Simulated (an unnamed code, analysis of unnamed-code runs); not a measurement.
# Where V_N puts its levels in the gap of BN (F-43m), part 2 of 2

Wanted: the transition levels of a vacancy in BN (F-43m), from a cell of 64 host atoms with 1 N taken out.

unnamed code; place-levels on LDA runs: charge-transition levels and formation energies with image-charge correction and potential alignment at the atomic sites.

So far: The starting structure; What was run first; Placing the levels, LDA.

### Step 3. Placing the levels, LDA (continued)

Levels between the charges placed, in eV above the valence top:

```
     gap (eV)  (+2/+1)  (+1/0)
LDA      4.39    -0.37    4.13
```

Corrections by state:

```
charge  moment (μB)  image terms and alignment (eV)  band filling (eV)  ε used  over the lowest of its charge, as the program ranks them, band filling apart (eV)
    +2          1.0                           0.651                  -    6.79                                                                              0.000
    +1          0.0                           0.026                  -    6.79                                                                              0.000
     0          1.0                           0.000                  -       -                                                                              0.000
```

The charged structures listed were also run neutral, and place-levels reads from each pair, by the potential or the spins, how wide the charge is by which they differ; that can be the carrier of either run.

```
charge  rms radius (Å)  spread where it is widest against the cell (Å)  wide from (Å)  reading
    +2             2.5                                            1.44           1.24     wide
    +1             2.4                                            1.39           1.24     wide
```

The neutral runs of these pairs need not share the spin of the lowest neutral state, and very wide values only mean spread over the cell.

From the program's caveats on the states, each cut to its opening words:

- charge +2 (1 μB): it parts from the run at its places by a charge that spreads by about 1.4 Å along one vector (1.2 Å or more is wide), by its potential at epsilon 4.61, taken [...]
- charge +1: how wide its charge is, is not read beside other atoms or cores, and a band state would take no correction
- charge 0 (1 μB): its alignment with the host at atomic sites is doubtful: the mean over the far sites moves by -0.0561 eV from their farther parts to their nearer, more than [...]

The host's formation energy from the elements is -1.560 eV per atom; it sets how far the chemical potentials can move.

Limit set by the element alone; other compounds of these elements are not counted. Chemical potentials from the elements' reference states: B 0.00 eV, N -3.12 eV. Formation energy by charge state (B-rich; gap 4.39 eV):

```
charge  at valence top (eV)  at conduction bottom (eV)  correction included (eV)
    +2                 1.86                      10.65                      0.65
    +1                 1.49                       5.88                      0.03
     0                 5.62                       5.62                      0.00
```

```tsv
Fermi level (eV)	lowest formation energy (eV)
0.00	1.49
0.40	1.89
0.80	2.29
1.20	2.69
1.60	3.09
1.99	3.49
2.40	3.89
2.80	4.29
3.19	4.69
3.59	5.09
3.99	5.48
4.39	5.62
```

Limit set by the element alone; other compounds of these elements are not counted. Chemical potentials from the elements' reference states: N 0.00 eV, B -3.12 eV. Formation energy by charge state (N-rich; gap 4.39 eV):

```
charge  at valence top (eV)  at conduction bottom (eV)  correction included (eV)
    +2                 4.98                      13.77                      0.65
    +1                 4.61                       9.00                      0.03
     0                 8.74                       8.74                      0.00
```

Fermi level (eV), lowest formation energy (eV) and a bar from the least value:
```
     0.00       4.61 
     0.40       5.01 ###
     0.80       5.41 ######
     1.20       5.81 #########
     1.60       6.21 ############
     1.99       6.61 ##############
     2.40       7.01 #################
     2.80       7.41 ####################
     3.19       7.81 #######################
     3.59       8.20 ##########################
     3.99       8.60 #############################
     4.39       8.74 ##############################
```

### Step 4. Effect of the sampling

The relaxations' own energies give the levels at their sampling, for comparison.

Input file levels.relax_mesh.yaml:

```yaml
host:
  run: host.relax.run
states: [q0_M1.relax_smeared.run, qp1.relax_smeared.run, qp2_M1.relax_smeared.run]
chemical_potentials:
  "N":
    energy: -373.57575
    dataset: "<sha256 of the dataset>"
```

Command:

```sh
$ dft place-levels levels.relax_mesh.yaml -- --threads 4 --pin off --max-ram 8478MiB
```

The log of the run:

```text
(+2/+1) 0.484 eV beneath the valence edge (-0.576 eV without the band-filling correction), in the valence band
(+1/0) 4.150 eV above the valence edge, 0.204 eV under the conduction edge
formation energy of charge +2: +4.231 eV with the Fermi level at the valence edge
formation energy of charge +1: +3.748 eV with the Fermi level at the valence edge
formation energy of charge 0: +7.898 eV with the Fermi level at the valence edge
  edges by lda, gap 4.355 eV; the host is sampled to repeats of 7.16 Å
[... the lines on each state left out ...]
```

Elapsed: 0.1 s, on 4 threads of Arm Neoverse V2, shared host.

Levels between neighbouring charges, in eV above the valence top:

```
                       gap (eV)  (+2/+1)  (+1/0)
the zone centre alone      4.35    -0.48    4.15
 a 2×2×2 shifted mesh      4.39    -0.37    4.13
```

Going from the zone centre alone to a 2×2×2 shifted mesh moves the levels that carry no band-filling term by up to 0.02 eV and formation energies against the elements by up to 0.86 eV; band-filling terms, which differ between samplings, are in these energies.

### Step 5. What came out

| Property | Result |
| --- | --- |
| gap of the host | 4.39 eV (LDA) |
| level (plus 2/plus 1) | 0.37 eV below the valence top |
| level (plus 1/0) | 4.13 eV above the valence top |
| lowest of the charges placed, just above the valence top (0.02 eV) | +1 |
| lowest of the charges placed, just below the conduction bottom (0.02 eV) | 0 |
| lowest formation energy at mid-gap of the charges run, B-rich | 3.69 eV |
| lowest formation energy at mid-gap of the charges run, N-rich | 6.81 eV |
| standing of these levels | doubtful, see below |

In words: Of the charges placed (0, +1 and +2), the lowest changes at 4.13 eV (+1/0) above the valence top, in a gap of 4.39 eV. A neutral run at a charged structure lies 0.08 eV below the neutral state placed. Unless it holds a band carrier, charge 0 isn't at its lowest here, and with that energy the steps would read (+1/0) 4.05 eV, which can change which charges are lowest. Charges below 0 were not placed, so these runs say nothing of levels that involve them. States placed: +2 at 1 μB; +1 at 0 μB; 0 at 1 μB. Other spin states or structures, where not listed, weren't placed. Going from the zone centre alone to a 2×2×2 shifted mesh moves the levels that carry no band-filling term by up to 0.02 eV and formation energies against the elements by up to 0.86 eV; band-filling terms, which differ between samplings, are in these energies. The program doubts the alignment of potentials for at least one state, a sign that the cell is small. Keep in mind: the images are only 7.2 Å apart; LDA makes the gap too small and tends to spread out bound carriers; where a gas molecule sets a chemical potential or the host's formation energy, its binding is uncorrected; force components of up to 0.95 eV/Å remain in a run at the final settings.

[Logs are printed without paths, hosts, clocks, repeated set-up lines and the standing remarks that a program may print on its own settings, such as how far it seeks lower states.]

[Hosts, paths, dates, database ids (printed as entryN), source tags and the programs' standing remarks are cut or masked in the printed files.]

[Where a table of states has a column of steps, it counts the stored structures, which are thinned; the runs took as many ionic steps or more.]

[A defect's name tells the site on which it was built; relaxed atoms can leave that site.]

[For some hosts the program warned that the k-mesh of the response run may be too coarse for force constants and the static dielectric constant; such warnings are not shown here.]
